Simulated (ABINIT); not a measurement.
# Beyond one shot: Ca2Ge (Fm-3m), part 2 of 2

Wanted: G0W0 and self-consistent gaps of Ca2Ge (Fm-3m), with the cost of the cycles.

ABINIT 10.8.3; LDA and many-body steps on it, plane waves. Known limits of the many-body steps: not at the basis limit; exchange with frozen shells missing; mesh may overstate the screening; no spin-orbit coupling; coarse k mesh.

So far. Step 4 (G0W0): The gap on the mesh goes from 0.55 eV to 1.14 eV, a correction of +0.59 eV. Step 5 (QSGW, cycle 1): Against G0W0 in ABINIT (2×2×2 mesh, 55 bands, screening to 87.1 eV, Godby-Needs plasmon pole), the gap moves by −0.035 eV.

## (6) Screening, 2×2×2 mesh, 55 bands, screening to 87.1 eV

This step: RPA screening on LDA, plane waves, norm-conserving pseudopotentials.

Input file run.abi:

```
acell 3*1.0 Angstrom
rprim 
  -0.000000000000 3.593705330000 3.593705330000
  3.593705330000 -0.000000000000 3.593705330000
  3.593705330000 3.593705330000 -0.000000000000
ntypat 2
znucl 20 32
natom 3
typat 1 1 2
xred 
  0.750000000000 0.750000000000 0.750000000000
  0.250000000000 0.250000000000 0.250000000000
  0.000000000000 0.000000000000 0.000000000000
pp_dirpath "pseudos"
pseudos "Ca.upf, Ge.upf"
ecut 35
ngkpt 2 2 2
nshiftk 1
shiftk 0 0 0
kptopt 1
chksymbreak 0
istwfk *1
occopt 1
irdwfk 1
optdriver 3
nband 55
ecuteps 3.2
inclvkb 2
awtr 1
symchi 1
gwcalctyp 28
mbpt_sciss 0.668 eV
nqptdm 1
qptdm 
  0 0 0
indata_prefix "in"
outdata_prefix "out"
tmpdata_prefix "tmp"
```

Command:

```console
OMP_NUM_THREADS=1 mpirun -n 4 abinit run.abi > log
```

Numbers of over 12 decimals in the logs are rounded to 6 here.

What it wrote:

```text
.Version 10.8.3 of ABINIT. v10.8.2 released Aug 2026.

 Symmetries : space group Fm -3 m (#225); Bravais cF (face-center cubic)
[... echo of the input left out ...]
== DATASET  1 ==================================================================
-   mpi_nproc: 4, omp_nthreads: 1 (-1 if OMP is not activated)

--- !DatasetInfo
iteration_state: {dtset: 1, }
dimensions: {natom: 3, nkpt: 3, mband: 55, nsppol: 1, nspinor: 1, nspden: 1, mpw: 6230, }
cutoff_energies: {ecut:  35.0, pawecutdg:  -1.0, }
electrons: {nelect:   3.40000000E+01, charge:   0.00000000E+00, occopt:   1.00000000E+00, tsmear:   1.00000000E-02, }

 SCREENING: Calculation of the susceptibility and dielectric matrices

 Based on a program developped by R.W. Godby, V. Olevano, G. Onida, and L. Reining.
 Incorporated in ABINIT by V. Olevano, G.-M. Rignanese, and M. Torrent.
.Using double precision arithmetic ; gwpc =  8

[... cell and pseudopotentials left out ...]
--------------------------------------------------------------------------------

 ==== K-mesh for the wavefunctions ====
 Number of points in the irreducible wedge :     3
[... list of points left out ...]
 Together with 48 symmetry operations and time-reversal symmetry
 yields     8 points in the full Brillouin Zone.

 ==== Q-mesh for the screening function ====
 Number of points in the irreducible wedge :     3
[... list of points left out ...]
 Together with 48 symmetry operations and time-reversal symmetry
 yields     8 points in the full Brillouin Zone.

 setmesh: FFT mesh size selected  =    36x   36x   36
          total number of points  =        46656

 vcoul_init : cutoff-mode = AUXILIARY_FUNCTION
 q-points for optical limit:   1
     1)      0.000010    0.000020    0.000030

 Dielectric matrix will be calculated only for some
 selected q points provided by the user through the input variables
 nqptdm and qptdm

- screening: taking advantage of time-reversal symmetry
- Maximum band index for partially occupied states nbvw = 17
- Remaining bands to be divided among processors   nbcw = 38
- Number of bands treated by each node ~9

 rdqps: reading QP wavefunctions of the previous step
        looking for file in_QPS
 file not found, 1st iteration initialized with KS eigenelements

 screening : performing a first self-consistency
 update of the energies in W by a scissor operator
 applying a scissor operator of [eV] :   0.668

 Number of electrons calculated from density =   34.0000; Expected =   34.0000
 average of density, n =  0.054278
 r_s =    1.6384
 omega_plasma =   22.4734 [eV]

 calculating chi0 at frequencies [eV] :
  1    0.000000E+00    0.000000E+00
  2    0.000000E+00    2.247336E+01

--------------------------------------------------------------------------------
  q-point number  1        q = ( 0.000000, 0.000000, 0.000000) [r.l.u.]
--------------------------------------------------------------------------------
[... chi0 elements left out ...]
 For q-point:  0.000010 0.000020 0.000030
  dielectric constant =  38.5787
  dielectric constant without local fields =  46.8921

  Average fulfillment of the sum rule on Im[epsilon] for q-point    1 :     39.91  [%]
[... wings left out ...]
== END DATASET(S) ==============================================================
================================================================================

 -outvars: echo values of variables after computation  --------
           etotal      0.0000000000E+00
            nband          55
             nkpt           3
          spgroup         225
 [... the other variables as echoed above ...]

 Calculation completed.
```

Elapsed: 6.9 s, on 4 MPI ranks of Arm Neoverse N1, shared host; peak memory 0.67 GiB.

This step gave:

| Quantity | Value |
| --- | --- |
| ε∞ with local fields, on this mesh, along the program's q direction | 38.58 |
| the same without local fields | 46.89 |
| plasma frequency | 22.47 eV |
| plane waves in the screening matrix | 169 |

This screening uses the functional's bands under a rigid shift, the mean opening of the cycle before.

## (7) Screening, 2×2×2 mesh, 55 bands, screening to 87.1 eV

This step: RPA screening on LDA from quasiparticle energies and orbitals, plane waves, norm-conserving pseudopotentials.

Changes to run.abi since step 6:

```diff
@@ -30,7 +30,8 @@
 symchi 1
+irdqps 1
 gwcalctyp 28
-mbpt_sciss 0.668 eV
-nqptdm 1
+nqptdm 2
 qptdm 
-  0 0 0
+  0.5000000000 0.0000000000 0.0000000000
+  0.5000000000 0.5000000000 0.0000000000
 indata_prefix "in"
```

Input file mrgscr.stdin:

```
2
merged
q0_SCR
out_SCR
1
```

Command:

```console
OMP_NUM_THREADS=1 mpirun -n 4 abinit run.abi > log; mrgscr < mrgscr.stdin
```

What it wrote:

```text
.Version 10.8.3 of ABINIT. v10.8.2 released Aug 2026.

 Symmetries : space group Fm -3 m (#225); Bravais cF (face-center cubic)
[... echo of the input left out ...]
== DATASET  1 ==================================================================
-   mpi_nproc: 4, omp_nthreads: 1 (-1 if OMP is not activated)

--- !DatasetInfo
iteration_state: {dtset: 1, }
dimensions: {natom: 3, nkpt: 3, mband: 55, nsppol: 1, nspinor: 1, nspden: 1, mpw: 6230, }
cutoff_energies: {ecut:  35.0, pawecutdg:  -1.0, }
[...]
q-point number  2        q = ( 0.500000, 0.500000, 0.000000) [r.l.u.]
--------------------------------------------------------------------------------
[... chi0 elements left out ...]
  Average fulfillment of the sum rule on Im[epsilon] for q-point    3 :     47.25  [%]

== END DATASET(S) ==============================================================
================================================================================

 -outvars: echo values of variables after computation  --------
           etotal      0.0000000000E+00
            nband          55
             nkpt           3
          spgroup         225
 [... the other variables as echoed above ...]

 Calculation completed.
```

Run time: 5.5 s. Hardware: 4 MPI ranks; peak memory 0.19 GiB; 22 s of CPU time.

This step gave:

* plasma frequency: 22.47 eV
* plane waves in the screening matrix: 169

This screening reads the quasiparticle levels of the cycle before.

## (8) QSGW, cycle 2

The corrected levels of the last cycle go back in.

This step: QSGW on LDA, plane waves, norm-conserving pseudopotentials.

Changes to run.abi since step 7:

```diff
@@ -24,14 +24,20 @@
 irdwfk 1
-optdriver 3
+optdriver 4
 nband 55
-ecuteps 3.2
-inclvkb 2
-awtr 1
-symchi 1
-irdqps 1
 gwcalctyp 28
-nqptdm 2
-qptdm 
+ecutsigx 35
+symsigma 0
+nkptgw 3
+kptgw 
+  0.0000000000 0.0000000000 0.0000000000
   0.5000000000 0.0000000000 0.0000000000
   0.5000000000 0.5000000000 0.0000000000
+bdgw 
+  14 26
+  14 26
+  14 26
+ecuteps 3.2
+irdscr 1
+ppmodel 1
+irdqps 1
 indata_prefix "in"
```

Command:

```console
OMP_NUM_THREADS=1 mpirun -n 4 abinit run.abi > log
```

What it wrote:

```text
.Version 10.8.3 of ABINIT. v10.8.2 released Aug 2026.

 Symmetries : space group Fm -3 m (#225); Bravais cF (face-center cubic)
[... echo of the input left out ...]
== DATASET  1 ==================================================================
-   mpi_nproc: 4, omp_nthreads: 1 (-1 if OMP is not activated)

--- !DatasetInfo
iteration_state: {dtset: 1, }
dimensions: {natom: 3, nkpt: 3, mband: 55, nsppol: 1, nspinor: 1, nspden: 1, mpw: 6230, }
cutoff_energies: {ecut:  35.0, pawecutdg:  -1.0, }
[...]
Convergence of QP corrections
 >>>>> For spin  1 <<<<<
.  kptgw no:  1; Maximum DeltaE = (   0.000   0.000) for band index:  1
.  kptgw no:  2; Maximum DeltaE = (  -0.121   0.001) for band index: 13
.  kptgw no:  3; Maximum DeltaE = (  -0.184  -0.001) for band index:  1

== END DATASET(S) ==============================================================
================================================================================

 -outvars: echo values of variables after computation  --------
           etotal      0.0000000000E+00
            nband          55
             nkpt           3
          spgroup         225
 [... the other variables as echoed above ...]

 Calculation completed.
```

Wall time 19 s (4 MPI ranks); peak memory 1.3 GiB.

Numbers from this step:

| Item | Value |
| --- | --- |
| quasiparticle gap on the points computed | 1.186 eV |
| gap of the density functional on the mesh | 0.5483 eV |
| k of the valence top | 0.5, 0, 0 |
| k of the conduction bottom | 0.5, 0.5, 0 |
| least direct quasiparticle gap on the computed points | 1.404 eV |

Against the cycle before, the gap moves by +0.082 eV.

## (9) Screening, 2×2×2 mesh, 55 bands, screening to 87.1 eV

This step: RPA screening on LDA, plane waves, norm-conserving pseudopotentials.

Changes to run.abi since step 8:

```diff
@@ -24,20 +24,13 @@
 irdwfk 1
-optdriver 4
+optdriver 3
 nband 55
+ecuteps 3.2
+inclvkb 2
+awtr 1
+symchi 1
 gwcalctyp 28
-ecutsigx 35
-symsigma 0
-nkptgw 3
-kptgw 
-  0.0000000000 0.0000000000 0.0000000000
-  0.5000000000 0.0000000000 0.0000000000
-  0.5000000000 0.5000000000 0.0000000000
-bdgw 
-  14 26
-  14 26
-  14 26
-ecuteps 3.2
-irdscr 1
-ppmodel 1
-irdqps 1
+mbpt_sciss 0.715 eV
+nqptdm 1
+qptdm 
+  0 0 0
 indata_prefix "in"
```

What it wrote:

```text
.Version 10.8.3 of ABINIT. v10.8.2 released Aug 2026.

 Symmetries : space group Fm -3 m (#225); Bravais cF (face-center cubic)
[... echo of the input left out ...]
== DATASET  1 ==================================================================
-   mpi_nproc: 4, omp_nthreads: 1 (-1 if OMP is not activated)

--- !DatasetInfo
iteration_state: {dtset: 1, }
dimensions: {natom: 3, nkpt: 3, mband: 55, nsppol: 1, nspinor: 1, nspden: 1, mpw: 6230, }
cutoff_energies: {ecut:  35.0, pawecutdg:  -1.0, }
[...]
[... chi0 elements left out ...]
 For q-point:  0.000010 0.000020 0.000030
  dielectric constant =  37.6409
  dielectric constant without local fields =  45.6066

  Average fulfillment of the sum rule on Im[epsilon] for q-point    1 :     40.00  [%]
[... wings left out ...]
== END DATASET(S) ==============================================================
================================================================================

 -outvars: echo values of variables after computation  --------
           etotal      0.0000000000E+00
            nband          55
             nkpt           3
          spgroup         225
 [... the other variables as echoed above ...]

 Calculation completed.
```

Wall time 7 s (4 MPI ranks); peak memory 0.67 GiB; 28 s of CPU time.

Numbers from this step:

| Item | Value |
| --- | --- |
| ε∞ with local fields, on this mesh, along the program's q direction | 37.64 |
| the same without local fields | 45.61 |
| plasma frequency | 22.47 eV |
| plane waves in the screening matrix | 169 |

This screening uses the functional's bands under a rigid shift, the mean opening of the cycle before.

## (10) Screening, 2×2×2 mesh, 55 bands, screening to 87.1 eV

This step: RPA screening on LDA from quasiparticle energies and orbitals, plane waves, norm-conserving pseudopotentials.

Changes to run.abi since step 9:

```diff
@@ -30,7 +30,8 @@
 symchi 1
+irdqps 1
 gwcalctyp 28
-mbpt_sciss 0.715 eV
-nqptdm 1
+nqptdm 2
 qptdm 
-  0 0 0
+  0.5000000000 0.0000000000 0.0000000000
+  0.5000000000 0.5000000000 0.0000000000
 indata_prefix "in"
```

mrgscr.stdin is that of step 7.

Command:

```console
OMP_NUM_THREADS=1 mpirun -n 4 abinit run.abi > log; mrgscr < mrgscr.stdin
```

What it wrote:

```text
.Version 10.8.3 of ABINIT. v10.8.2 released Aug 2026.

 Symmetries : space group Fm -3 m (#225); Bravais cF (face-center cubic)
[... echo of the input left out ...]
== DATASET  1 ==================================================================
-   mpi_nproc: 4, omp_nthreads: 1 (-1 if OMP is not activated)

--- !DatasetInfo
iteration_state: {dtset: 1, }
dimensions: {natom: 3, nkpt: 3, mband: 55, nsppol: 1, nspinor: 1, nspden: 1, mpw: 6230, }
cutoff_energies: {ecut:  35.0, pawecutdg:  -1.0, }
[...]
q-point number  2        q = ( 0.500000, 0.500000, 0.000000) [r.l.u.]
--------------------------------------------------------------------------------
[... chi0 elements left out ...]
  Average fulfillment of the sum rule on Im[epsilon] for q-point    3 :     47.24  [%]

== END DATASET(S) ==============================================================
================================================================================

 -outvars: echo values of variables after computation  --------
           etotal      0.0000000000E+00
            nband          55
             nkpt           3
          spgroup         225
 [... the other variables as echoed above ...]

 Calculation completed.
```

It took 5.6 s on 4 MPI ranks; peak memory 0.19 GiB.

Numbers from this step:

```yaml
plasma_frequency: 22.47 eV
plane_waves_in_the_screening_matrix: 169
```

This screening reads the quasiparticle levels of the cycle before.

## (11) QSGW, cycle 3

This step: QSGW on LDA, plane waves, norm-conserving pseudopotentials.

Changes to run.abi since step 10:

```diff
@@ -24,14 +24,20 @@
 irdwfk 1
-optdriver 3
+optdriver 4
 nband 55
-ecuteps 3.2
-inclvkb 2
-awtr 1
-symchi 1
-irdqps 1
 gwcalctyp 28
-nqptdm 2
-qptdm 
+ecutsigx 35
+symsigma 0
+nkptgw 3
+kptgw 
+  0.0000000000 0.0000000000 0.0000000000
   0.5000000000 0.0000000000 0.0000000000
   0.5000000000 0.5000000000 0.0000000000
+bdgw 
+  14 26
+  14 26
+  14 26
+ecuteps 3.2
+irdscr 1
+ppmodel 1
+irdqps 1
 indata_prefix "in"
```

Command:

```console
OMP_NUM_THREADS=1 mpirun -n 4 abinit run.abi > log
```

What it wrote:

```text
.Version 10.8.3 of ABINIT. v10.8.2 released Aug 2026.

 Symmetries : space group Fm -3 m (#225); Bravais cF (face-center cubic)
[... echo of the input left out ...]
== DATASET  1 ==================================================================
-   mpi_nproc: 4, omp_nthreads: 1 (-1 if OMP is not activated)

--- !DatasetInfo
iteration_state: {dtset: 1, }
dimensions: {natom: 3, nkpt: 3, mband: 55, nsppol: 1, nspinor: 1, nspden: 1, mpw: 6230, }
cutoff_energies: {ecut:  35.0, pawecutdg:  -1.0, }
[...]
Convergence of QP corrections
 >>>>> For spin  1 <<<<<
.  kptgw no:  1; Maximum DeltaE = (   0.000   0.000) for band index:  1
.  kptgw no:  2; Maximum DeltaE = (   0.397   0.001) for band index:  1
.  kptgw no:  3; Maximum DeltaE = (   0.535  -0.119) for band index:  1

== END DATASET(S) ==============================================================
================================================================================

 -outvars: echo values of variables after computation  --------
           etotal      0.0000000000E+00
            nband          55
             nkpt           3
          spgroup         225
 [... the other variables as echoed above ...]

 Calculation completed.
```

It took 19 s on 4 MPI ranks; peak memory 1.3 GiB; 76 s of CPU time.

Numbers from this step:

| Property | Result |
| --- | --- |
| quasiparticle gap on the points computed | 1.177 eV |
| gap of the density functional on the mesh | 0.5483 eV |
| k of the valence top | 0.5, 0, 0 |
| k of the conduction bottom | 0.5, 0.5, 0 |
| least direct quasiparticle gap on the computed points | 1.395 eV |

Against the cycle before, the gap moves by −0.009 eV.

## (12) The runs together

Times are wall times on 4 MPI ranks of Arm Neoverse N1, shared host, good to a factor of about two. A run's time includes the screening step that it read.

| run | mesh | bands | screening cutoff (eV) | DFT gap (eV) | gap on the mesh (eV) | direct (eV) | ε∞ used | time |
| --- | --- | --- | --- | --- | --- | --- | --- | --- |
| G0W0 | 2×2×2 | 55 | 87.1 | 0.548 | 1.139 | 1.139 | 63.64 | 15 s |
| QSGW, cycle 1 | 2×2×2 | 55 | 87.1 | 0.548 | 1.104 | 1.334 | 63.64 | 27 s |
| QSGW, cycle 2 | 2×2×2 | 55 | 87.1 | 0.548 | 1.186 | 1.404 | 38.58 | 31 s |
| QSGW, cycle 3 | 2×2×2 | 55 | 87.1 | 0.548 | 1.177 | 1.395 | 37.64 | 32 s |

## (13) Summary of results

```json
{
 "G0W0": "1.139 eV",
 "QSGW, cycle 1": "1.104 eV",
 "QSGW, cycle 2": "1.186 eV",
 "QSGW, cycle 3": "1.177 eV",
 "known limits": "not at the basis limit; exchange with frozen shells missing; mesh may overstate the screening; no spin-orbit coupling; coarse k mesh"
}
```

In words: Only the bands that the input lists are updated; the others, empty or deep, keep the functional's energies or take a rigid shift. QSGW ends at 1.18 eV, +0.04 eV from G0W0, after 3 cycles that took 82 s beside the first screening; the last moved the gap by 0.009 eV. Bands and cutoff are finite, so the gap is not at the basis limit. The miss can reach some tenths of an eV and take either sign; the mesh is an error of its own. In the G0W0 runs levels were corrected at 2 k points alone, so a gap called «on the mesh» is the least over those, and an edge elsewhere would be missed. The 2×2×2 mesh is coarse for this cell, which bears on the long-range parts of exchange and screening. The norm-conserving file of at least one element keeps a d shell over frozen s and p shells of the same row. Exchange with those shells is missing from the self-energy, an error of 0.3 to 0.9 eV in cases checked, whose sign depends on which edge lies on those atoms. The RPA ε∞ on this mesh reaches over 25; with a narrow direct gap a coarse mesh can overstate it, and the correction is then too small. In the updated screening the q = 0 part is built from Kohn-Sham bands under a rigid shift, the other q from the quasiparticle levels. The many-body steps are scalar-relativistic: spin-orbit coupling is not in them.

[Paths, hosts, dates, memory and timing lines, banners, echoed tables and standing remarks are left out of the program output.]

[Logs are printed without paths, hosts, clocks, repeated set-up lines and the standing remarks that a program may print on its own settings, such as how far it seeks lower states.]

[Runs of the session that timed out or met a known fault of the program may be left out.]

[Hosts, paths, dates, database ids (printed as entryN), source tags and the programs' standing remarks are cut or masked in the printed files.]

[G0W0 gaps are taken among the corrected bands and points alone; a level outside them can change the order at an edge.]

[Where the unnamed code stands beside ABINIT at settings called matched, ABINIT's density can come from a denser mesh and the files from another edition; pairs whose starting gaps differed by over 0.03 eV were left out, so agreement reads better than it is.]
